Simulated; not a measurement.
Entries from a set of simulations; values are calculated unless marked as measured.

Li (Lithium, Im-3m): phonons at finite temperature. It takes space group Im-3m (No. 229, cubic). The conventional cell has a = 3.433 Å, b = 3.433 Å, c = 3.433 Å, α = 90.00°, β = 90.00°, γ = 90.00°. Li has 8 Li at 2.97 Å nearest. The calculation used DFT PBE, scalar-relativistic, plane waves, PAW; PAW set soft_1, with cutoff 420 eV, 12×12×12 k-mesh, Methfessel-Paxton occupations, smearing width 0.2 eV, search for lower states off, temperatures (50, 200, 400) K, max frames 88, frequency error target 3 cm⁻¹ or %, atoms in the supercell 27, 3×3×3 supercell, PAW set soft 1 in one of its runs. The 50 K is stable; softest mode 51.3 cm⁻¹ (harmonic 25.8); pressure 0.308 GPa, the 200 K is stable; softest mode 63.9 cm⁻¹ (harmonic 25.8); pressure 0.416 GPa and the 400 K is stable; softest mode 71.3 cm⁻¹ (harmonic 25.8); pressure 0.687 GPa. It took 4 runs, 26 min in all on 8 threads of Arm Neoverse V1, shared host (the runs of this entry). At fixed cell Lithium is judged stable at 50 K, stable at 200 K and stable at 400 K. The crystal is harmonically stable on these wavevectors; at fixed cell its lowest frequency is 25.8 cm⁻¹ in the harmonic picture and 71.3 cm⁻¹ from the free energy at 400 K. The program's warnings: vibrations at or below zero. The pressure column includes 0.043 GPa of the lattice at rest on the supercell's coarser k-mesh; in the Gaussian the ions' motion adds +0.64 GPa at 400 K, from the supercell's own modes alone. The cell is held fixed, the 27-atom supercell samples only its own wavevectors, and linewidths are not included; the verdicts are statistical.

```xyz
1
Lattice="-1.7167 1.7167 1.7167 1.7167 -1.7167 1.7167 1.7167 1.7167 -1.7167" Properties=species:S:1:pos:R:3 pbc="T T T"
Li    0.0000    0.0000    0.0000
```

[Logs are printed without paths, hosts, clocks, repeated set-up lines and the standing remarks that a program may print on its own settings, such as how far it seeks lower states.]

[Hosts, paths, dates, database ids (printed as entryN), source tags and the programs' standing remarks are cut or masked in the printed files.]

[A step with changed settings may run another functional than the one named; its input shows which.]
